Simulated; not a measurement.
# V_Cl in AcClO (P4/nmm), charge +1

Aim: the structure, spin and electronic states of V_Cl in AcClO (P4/nmm) with charge +1. The model is a cell of 48 host atoms with 1 Cl taken out.

Main program and level: unnamed code; plane-wave PAW DFT, PBEsol and HSE06; relaxation and single points of a defect supercell at fixed charge in a uniform background.

## Step 1: Starting point

The cell holds 47 atoms: 16 Ac, 15 Cl and 16 O. Cell: a = 8.418 Å, b = 8.418 Å, c = 14.076 Å, α = 90.0°, β = 90.0°, γ = 90.0°. It derives from AcClO (space group P4/nmm). Nearest the centre at fractional (0.250, 0.500, 0.316): Ac14 at 3.18 Å, Ac1 at 3.26 Å, Ac13 at 3.26 Å, Ac24 at 3.26 Å, Ac36 at 3.26 Å, O22 at 3.34 Å, O12 at 3.34 Å, O23 at 3.34 Å. The cell carries charge +1.

Coordinates:

```xyz
47
Lattice="8.4178 0.0000 0.0000 0.0000 8.4178 0.0000 0.0000 0.0000 14.0759" Properties=species:S:1:pos:R:3 pbc="T T T"
Ac    0.0000    2.1044    5.7742
Ac    2.1044    0.0000    1.2638
Cl    2.1044    0.0000    4.4442
Cl    0.0000    2.1044    2.5938
O     0.0000    0.0000    0.0000
O     2.1044    2.1044    0.0000
Ac    0.0000    2.1044   12.8121
Ac    2.1044    0.0000    8.3017
Cl    2.1044    0.0000   11.4822
Cl    0.0000    2.1044    9.6317
O     0.0000    0.0000    7.0380
O     2.1044    2.1044    7.0380
Ac    0.0000    6.3133    5.7742
Ac    2.1044    4.2089    1.2638
Cl    0.0000    6.3133    2.5938
O     0.0000    4.2089    0.0000
O     2.1044    6.3133    0.0000
Ac    0.0000    6.3133   12.8121
Ac    2.1044    4.2089    8.3017
Cl    2.1044    4.2089   11.4822
Cl    0.0000    6.3133    9.6317
O     0.0000    4.2089    7.0380
O     2.1044    6.3133    7.0380
Ac    4.2089    2.1044    5.7742
Ac    6.3133    0.0000    1.2638
Cl    6.3133    0.0000    4.4442
Cl    4.2089    2.1044    2.5938
O     4.2089    0.0000    0.0000
O     6.3133    2.1044    0.0000
Ac    4.2089    2.1044   12.8121
Ac    6.3133    0.0000    8.3017
Cl    6.3133    0.0000   11.4822
Cl    4.2089    2.1044    9.6317
O     4.2089    0.0000    7.0380
O     6.3133    2.1044    7.0380
Ac    4.2089    6.3133    5.7742
Ac    6.3133    4.2089    1.2638
Cl    6.3133    4.2089    4.4442
Cl    4.2089    6.3133    2.5938
O     4.2089    4.2089    0.0000
O     6.3133    6.3133    0.0000
Ac    4.2089    6.3133   12.8121
Ac    6.3133    4.2089    8.3017
Cl    6.3133    4.2089   11.4822
Cl    4.2089    6.3133    9.6317
O     4.2089    4.2089    7.0380
O     6.3133    6.3133    7.0380
```

Screening for the image-charge correction: ε∞ = (4.22, 4.22, 4.09), ε0 = (15.22, 15.22, 10.58), from a response run on this crystal (DFPT, PBEsol) at that run's own cell.

The cell's shortest repeat is 8.4 Å.

## Step 2: Geometry, PBEsol

Each atom starts 0.05 Å or so off its site in a random direction: a symmetric start keeps its symmetry, and would miss off-centre moves and Jahn–Teller distortions. Forces are taken at one point at (¼, ¼, ¼). The cell holds 1 electron fewer than the neutral one, with a uniform background that keeps it neutral on the whole.

Input file qp1.relax/input.yaml:

```yaml
crystal:
  lattice:
    - [4.20889852, 0.0, 0.0]
    - [0.0, 4.20889852, 0.0]
    - [0.0, 0.0, 7.03795424]
  atoms:
    - { symbol: Ac, position: [0.0, 0.5, 0.820434] }
    - { symbol: Ac, position: [0.5, 0.0, 0.179566] }
    - { symbol: Cl, position: [0.5, 0.0, 0.631462] }
    - { symbol: Cl, position: [0.0, 0.5, 0.368538] }
    - { symbol: O, position: [0.0, 0.0, 0.0] }
    - { symbol: O, position: [0.5, 0.5, 0.0] }
  supercell: [2, 2, 2]
  defects: [{ vacancy: 14 }]
total_charge: 1
basis:
  ecutwfc: 420
  xc_grid: 2
hamiltonian:
  xc: pbesol
  pseudopotentials:
    kind: paw
    paw: { Cl: "soft_1/Cl.paw", O: "soft_1/O.paw" }
    xc_functional: pbe
kpoints:
  mp_grid: { grid: [1, 1, 1], shift: [0.25, 0.25, 0.25] }
scf:
  occupations: { method: fixed }
  max_iter: 80
output:
  forces: true
  charged_corrections:
    epsilon: [4.22, 4.22, 4.09]
    static_epsilon: [15.22, 15.22, 10.58]
    defect_position: [0.25, 0.5, 0.315731]
relax:
  f_tol: 0.02
  max_steps: 60
  random_displacement: { amplitude: 0.05, seed: 9572 }
checkpoint:
  write: "../qp1.relax.run"
  compress: false
  write_wavefunctions: true
  write_every: 100000
```

The run is started by

```
$ dft run input.yaml --threads 4 --pin off --max-ram 17899MiB --backend cpu --events-out ev --progress --plain --runs-dir out
```

Numbers of over 12 decimals in the logs are rounded to 6 here.

What it wrote:

```text
[... repeated set-up lines and file paths are left out, and long positions are rounded to six places ...]
Warning: basis.ecutwfc = 420 eV is below the records' recommended 590 eV, and the density's cutoff is lower with it unless basis.ecutrho_ratio is high enough to keep the records' density cutoff: compare with a run at a higher cutoff
Engine: dft, aarch64-unknown-linux-gnu
Pseudopotentials: kind: paw
Pseudopotential: Ac, paw, valence charge 21, recommended cutoff 590 eV (normal), Ac.paw
Pseudopotential: Cl, paw, valence charge 7, recommended cutoff 420 eV (normal), soft_1/Cl.paw
Pseudopotential: O, paw, valence charge 6, recommended cutoff 420 eV (normal), soft_1/O.paw
Functional definition: PBEsol
  exchange = pbesol_x
  correlation = pbesol_c
Crystal: 47 atoms, lattice volume = 997.409 Å³
Basis set: ecut = 420 eV, 19475 PW (Γ), exchange–correlation on 128×128×216 points (8 copies of the dense FFT grid, shifted against one another)
Bands: 322, of which v1, the nominal top of the filled ones, is band 268 counted from 1 (267 counted from 0)
Symmetry: 1 space group operations
k-points: 1
Non-local potential: Ac, projectors of the file, l = 0: 3, l = 1: 3, l = 2: 3, l = 3: 3
Non-local potential: Cl, projectors of the file, l = 0: 2, l = 1: 2, l = 2: 1
Non-local potential: O, projectors of the file, l = 0: 2, l = 1: 2, l = 2: 1
PAW form: soft (Blöchl's): semilocal exchange-correlation on the pseudo side does not see the compensation charge
PAW frozen core: Ac, regenerated for the run's functional, and the local potential with it (the file was generated under x = pbe(κ = 0.804, μ = 0.219515), c = pbe(β = 0.066725))
PAW frozen core: Cl, regenerated for the run's functional, and the local potential with it (the file was generated under x = pbe(κ = 0.804, μ = 0.219515), c = pbe(β = 0.066725))
PAW frozen core: O, regenerated for the run's functional, and the local potential with it (the file was generated under x = pbe(κ = 0.804, μ = 0.219515), c = pbe(β = 0.066725))
PAW one-centre angular grid: Ac, 590 points (default); XC on 64 Gauss nodes
PAW one-centre angular grid: Cl, 110 points (default); XC on 64 Gauss nodes
PAW one-centre angular grid: O, 110 points (default); XC on 64 Gauss nodes
Initial density: superposition of atomic densities (chi_scale 0.1, normalization cell, long waves kept (reshape's long-wave potential 0.36 eV rms))
Initial wavefunctions: pseudopotential atomic-orbital guess
Functional: x = pbesol(κ = 0.804, μ = 0.123457), c = pbesol(β = 0.046)
SCF iter   1: F=—  HF=-278783.209641 eV  |F-HF|=—  |Δ(HF+E_count)|=         —  Δρ=7.32e-2  dr2=1.38e2  ethr=3.10e-3  ⟨swp⟩=8.0  Hψ=989  notcnv=0  defer=52
preconditioner: auto → Resta (q_TF=auto, 2.460 Å⁻¹)  ε∞=4.0  [insulator: Δε(μ)=1.027 eV  Ē_g=12.663 eV  n_scr=262 (ndim 8)  ℏωp=21.8 eV  f_vac=0.015  ε∞_Penn≈4.0]
SCF iter   2: F=—  HF=-278747.280691 eV  |F-HF|=—  |Δ(HF+E_count)|=    3.59e1  Δρ=2.65e-2  dr2=1.96e1  ethr=3.10e-3  ⟨swp⟩=5.0  Hψ=598  notcnv=0  defer=52
SCF iter   3: F=—  HF=-278740.687054 eV  |F-HF|=—  |Δ(HF+E_count)|=    6.59e0  Δρ=1.44e-2  dr2=3.34e0  ethr=3.10e-3  ⟨swp⟩=4.0  Hψ=505  notcnv=0  defer=52
SCF iter   4: F=—  HF=-278739.698562 eV  |F-HF|=—  |Δ(HF+E_count)|=   9.88e-1  Δρ=9.47e-3  dr2=1.00e0  ethr=6.23e-4  ⟨swp⟩=4.0  Hψ=450  notcnv=0  defer=52
SCF iter   5: F=—  HF=-278739.525783 eV  |F-HF|=—  |Δ(HF+E_count)|=   1.73e-1  Δρ=2.82e-3  dr2=7.20e-2  ethr=1.87e-4  ⟨swp⟩=3.0  Hψ=531  notcnv=0  defer=52
SCF iter   6: F=—  HF=-278739.547841 eV  |F-HF|=—  |Δ(HF+E_count)|=   2.21e-2  Δρ=7.15e-4  dr2=6.92e-3  ethr=1.34e-5  ⟨swp⟩=4.0  Hψ=447  notcnv=0  defer=52
SCF iter   7: F=—  HF=-278739.552773 eV  |F-HF|=—  |Δ(HF+E_count)|=   4.93e-3  Δρ=5.92e-4  dr2=3.41e-3  ethr=1.29e-6  ⟨swp⟩=4.0  Hψ=499  notcnv=0  defer=52
SCF iter   8: F=—  HF=-278739.553336 eV  |F-HF|=—  |Δ(HF+E_count)|=   5.63e-4  Δρ=1.83e-4  dr2=4.96e-4  ethr=6.37e-7  ⟨swp⟩=3.0  Hψ=447  notcnv=0  defer=52
SCF iter   9: F=—  HF=-278739.554025 eV  |F-HF|=—  |Δ(HF+E_count)|=   6.90e-4  Δρ=4.89e-5  dr2=6.08e-5  ethr=9.26e-8  ⟨swp⟩=3.0  Hψ=447  notcnv=0  defer=52
SCF iter  10: F=—  HF=-278739.554177 eV  |F-HF|=—  |Δ(HF+E_count)|=   1.52e-4  Δρ=2.77e-5  dr2=9.59e-6  ethr=1.87e-9  ⟨swp⟩=5.0  Hψ=1136  notcnv=0
SCF iter  11: F=-278739.554187 eV  HF=-278739.554192 eV  |F-HF|=4.94e-6  |Δ(HF+E_count)|=   1.42e-5  Δρ=3.15e-5  dr2=8.58e-6  ethr=1.79e-9  ⟨swp⟩=3.0  Hψ=966  notcnv=0
SCF 1 converged in 11 iterations: F = -278739.554187 eV  dr2 = 8.58e-6
  greatest PAW one-centre occupation: 0.994 electrons in one spin orbital (limit 2), on the Ac atom at site 35 (counted from 0), in its partial waves of l = 2
relax step   1: F+E_penalty+E_count = -278739.55418668 eV  Δ(F+E_penalty+E_count) = +0.000e0 eV  max|allowed force component| = 1.250e0 eV/Å  Δτ_max = 0.0000 Å  (11 SCF iters, dr2 threshold 1.00e-5 eV, accepted)
[... the SCF cycles and remarks between the steps are left out from here to the last step ...]
relax step   2: F+E_penalty+E_count = -278739.38366697 eV  Δ(F+E_penalty+E_count) = +1.705e-1 eV  max|allowed force component| = 2.212e0 eV/Å  Δτ_max = 0.1949 Å  (8 SCF iters, dr2 threshold 9.76e-5 eV, rejected (line search))
relax step   3: F+E_penalty+E_count = -278740.32527049 eV  Δ(F+E_penalty+E_count) = -7.711e-1 eV  max|allowed force component| = 2.487e-1 eV/Å  Δτ_max = 0.0959 Å  (11 SCF iters, accepted)
relax step   4: F+E_penalty+E_count = -278740.43293045 eV  Δ(F+E_penalty+E_count) = -1.077e-1 eV  max|allowed force component| = 9.666e-2 eV/Å  Δτ_max = 0.1000 Å  (7 SCF iters, dr2 threshold 3.86e-6 eV, accepted)
relax step   5: F+E_penalty+E_count = -278740.43967332 eV  Δ(F+E_penalty+E_count) = -6.743e-3 eV  max|allowed force component| = 4.428e-2 eV/Å  Δτ_max = 0.0512 Å  (7 SCF iters, dr2 threshold 5.84e-7 eV, accepted)
SCF iter   1: F=—  HF=-278740.441849 eV  |F-HF|=—  |Δ(HF+E_count)|=         —  Δρ=3.93e-4  dr2=1.46e-3  ethr=1.42e-6  ⟨swp⟩=6.0  Hψ=802  notcnv=0  defer=52
SCF iter   2: F=—  HF=-278740.441619 eV  |F-HF|=—  |Δ(HF+E_count)|=   2.30e-4  Δρ=1.92e-4  dr2=2.31e-4  ethr=2.72e-7  ⟨swp⟩=3.0  Hψ=700  notcnv=0  defer=52
SCF iter   3: F=—  HF=-278740.441583 eV  |F-HF|=—  |Δ(HF+E_count)|=   3.57e-5  Δρ=6.13e-5  dr2=2.91e-5  ethr=4.30e-8  ⟨swp⟩=2.0  Hψ=444  notcnv=0  defer=52
SCF iter   4: F=—  HF=-278740.441280 eV  |F-HF|=—  |Δ(HF+E_count)|=   3.04e-4  Δρ=2.54e-5  dr2=6.30e-6  ethr=5.43e-9  ⟨swp⟩=2.0  Hψ=442  notcnv=0  defer=52
SCF iter   5: F=—  HF=-278740.441280 eV  |F-HF|=—  |Δ(HF+E_count)|=   2.13e-7  Δρ=5.36e-6  dr2=5.02e-7  ethr=1.18e-9  ⟨swp⟩=2.0  Hψ=442  notcnv=0  defer=52
SCF iter   6: F=-278740.441280 eV  HF=-278740.441280 eV  |F-HF|=4.25e-8  |Δ(HF+E_count)|=   2.04e-7  Δρ=1.41e-6  dr2=3.42e-8  ethr=1.87e-11  ⟨swp⟩=4.0  Hψ=1050  notcnv=0
SCF 6 converged in 6 iterations: F = -278740.441280 eV  dr2 = 3.42e-8
relax step   6: F+E_penalty+E_count = -278740.44127997 eV  Δ(F+E_penalty+E_count) = -1.607e-3 eV  max|allowed force component| = 6.471e-3 eV/Å  Δτ_max = 0.0116 Å  (6 SCF iters, accepted)
NSCF: frozen V_eff on 1 k-points
the band table was solved once a step of the walk had ended and its energy, with any forces and stress, was formed, with the checks that follow a solve (1548 applications of the Hamiltonian). They found nothing against the state; [...]
SCF converged after 6 iterations
Free energy (F): -278740.441280 eV
Harris-Foulkes:  -278740.441280 eV  (|F-HF|=4.25e-8)
Internal energy: -278740.441280 eV  (E = F + TS)
E sigma→0 (E₀):  -278740.441280 eV
Fermi energy:    9.229527 eV
--- Per-component energies (eV) ---
  E_band       = -9713.151186
  E_kinetic    = 11383.913391
  E_local      = -67980.048587  (includes V_loc(G=0)·N_el)
  E_nonlocal   = 11478.476636
  E_hartree    = 24972.482173
  E_xc         = -12577.551619
  E_vxc        = -6812.873479  (∫ρ·V_xc dr)
  E_paw        = -195791.857267  (= ΣΔE_a)
  E_vpaw       = -7728.770411  (= ΣTr[D̂ρ^β])
  E_aug_tail   = 1.192417  (compensation charges beyond the density's cutoff)
  E_ewald      = -50232.594456
  E_core_change = 5.546032  (= ΣΔE_core)
  E_smearing   = -0.000000  (= −TS)
  E_closure    = 0.000000  (closes the sum)
  E_deformation_potential = 18.474673  (in the stress; not in F)
  Σ components = -278740.441280   (vs F -278740.441280, Δ=0.00e0)
--- Forces (eV/Å), atoms counted from 1 ---
  atom   1  Ac    -0.00091841    -0.00070471     0.00075236
  atom   2  Ac     0.00009222     0.00015972    -0.00050852
  [... 1 atom left out ...]
  atom   4  Cl    -0.00044997    -0.00034512    -0.00036335
  [... 7 atoms left out ...]
  atom  12  O     -0.00026316    -0.00091453     0.00181874
  atom  13  Ac    -0.00103742     0.00065050    -0.00068913
  atom  14  Ac     0.00019387    -0.00028659    -0.00647008
  [... 7 atoms left out ...]
  atom  22  O     -0.00068939    -0.00034421     0.00173514
  atom  23  O      0.00007186     0.00088524     0.00191760
  atom  24  Ac     0.00089016    -0.00071146     0.00006342
  [... 11 atoms left out ...]
  atom  36  Ac     0.00068578     0.00014830     0.00140228
  [... 9 atoms left out ...]
  atom  46  O      0.00096574     0.00033054     0.00187412
  [... 1 atom left out ...]
  max |Σ_I F_I| component: 5.56e-5 eV/Å
--- Charged-cell corrections in eV (Makov–Payne, q = +1.000 e, ε = [15.220, 15.220, 10.580]) ---
  F (periodic)     = -278740.441280  (uncorrected; the corrections below are reported, never added to it)
  E_corr1          = +0.121323  (monopole, q²α_M/2ε̄L, of the cell on which ε is isotropic)
  F Makov-Payne    = -278740.319957  (F + E_corr1; no measured alignment; for a localised charge, not one spread in a band: unchecked)
  no potential alignment in this run, which stands beside a crystal: run the host's input off dft write-host-input, and read the two finished runs by dft place-levels (neither reads a slab, a wire or a sheet, whose cell leaves a vacuum)
--- Band table (eV) ---
  k-point 0: bands = ["-61.7822", "-61.7821", "-61.7746", "-61.7746", [... 314 left out ...] "16.5739", "16.5864", "16.6084", "16.6401"]
--- Relaxed structure (6 steps of the walk, 5 accepted, 0 SCFs on fresh bases) ---
  F+E_penalty+E_count = -278740.44127997 eV   max|allowed force component| = 6.471e-3 eV/Å
  atoms:
    - { symbol: Ac, position: [-0.004770, 0.244909, 0.411903] }
    - { symbol: Ac, position: [0.250082, -0.000248, 0.089766] }
    [... 1 atom left out ...]
    - { symbol: Cl, position: [0.014171, 0.263837, 0.189745] }
    [... 7 atoms left out ...]
    - { symbol: O, position: [0.250079, 0.251978, 0.495436] }
    - { symbol: Ac, position: [-0.004665, 0.754571, 0.411821] }
    - { symbol: Ac, position: [0.250081, 0.499757, 0.082822] }
    [... 7 atoms left out ...]
    - { symbol: O, position: [0.002293, 0.499759, 0.495440] }
    - { symbol: O, position: [0.250130, 0.747603, 0.495445] }
    - { symbol: Ac, position: [0.504890, 0.245013, 0.411815] }
    [... 11 atoms left out ...]
    - { symbol: Ac, position: [0.504993, 0.754676, 0.411907] }
    [... 9 atoms left out ...]
    - { symbol: O, position: [0.497922, 0.499804, 0.495443] }
    [... 1 atom left out ...]
```

Elapsed: 2.3 min, on 4 threads of Arm Neoverse V1, shared host; peak memory 2.7 GiB.

Relaxation path:

```
step  energy less that of the first step (eV)  largest force component (eV/Å)
   1                                   0.0000                          1.2500
   2                                   0.1705                          2.2116
   3                                  -0.7711                          0.2487
   4                                  -0.8787                          0.0967
   5                                  -0.8855                          0.0443
   6                                  -0.8871                          0.0065
```

Relaxation step 2 was tried and not accepted.

The atoms that moved most (Å, from the sites as typed, ahead of the random displacement, the mean shift of all atoms taken out):

```
atom      dx      dy      dz  length
Cl27  -0.121   0.120   0.082   0.189
Cl15   0.120  -0.120   0.082   0.189
Cl39  -0.119  -0.119   0.078   0.186
 Cl4   0.118   0.118   0.078   0.185
Ac14   0.000   0.000  -0.097   0.097
Ac31   0.000   0.000   0.075   0.075
 O12   0.000   0.019  -0.063   0.066
 O22   0.018   0.000  -0.063   0.066
```

The largest force component ends at 0.0065 eV/Å, within the tolerance of 0.02 eV/Å. The energy fell by 0.89 eV, counted from the randomly displaced start.

The atoms nearest to the centre after the run:

```
atom  distance (Å)
 O23         3.278
 O22         3.278
Ac14         3.278
 O46         3.279
 O12         3.280
Cl15         3.316
Cl27         3.319
Ac13         3.319
Cl39         3.320
Ac36         3.322
 Cl4         3.322
Ac24         3.323
 Ac1         3.323
```

[end of part 1 of 2]

[Logs are printed without paths, hosts, clocks, repeated set-up lines and the standing remarks that a program may print on its own settings, such as how far it seeks lower states.]

[Hosts, paths, dates, database ids (printed as entryN), source tags and the programs' standing remarks are cut or masked in the printed files.]

[A defect's name tells the site on which it was built; relaxed atoms can leave that site.]

[For some hosts the program warned that the k-mesh of the response run may be too coarse for force constants and the static dielectric constant; such warnings are not shown here.]
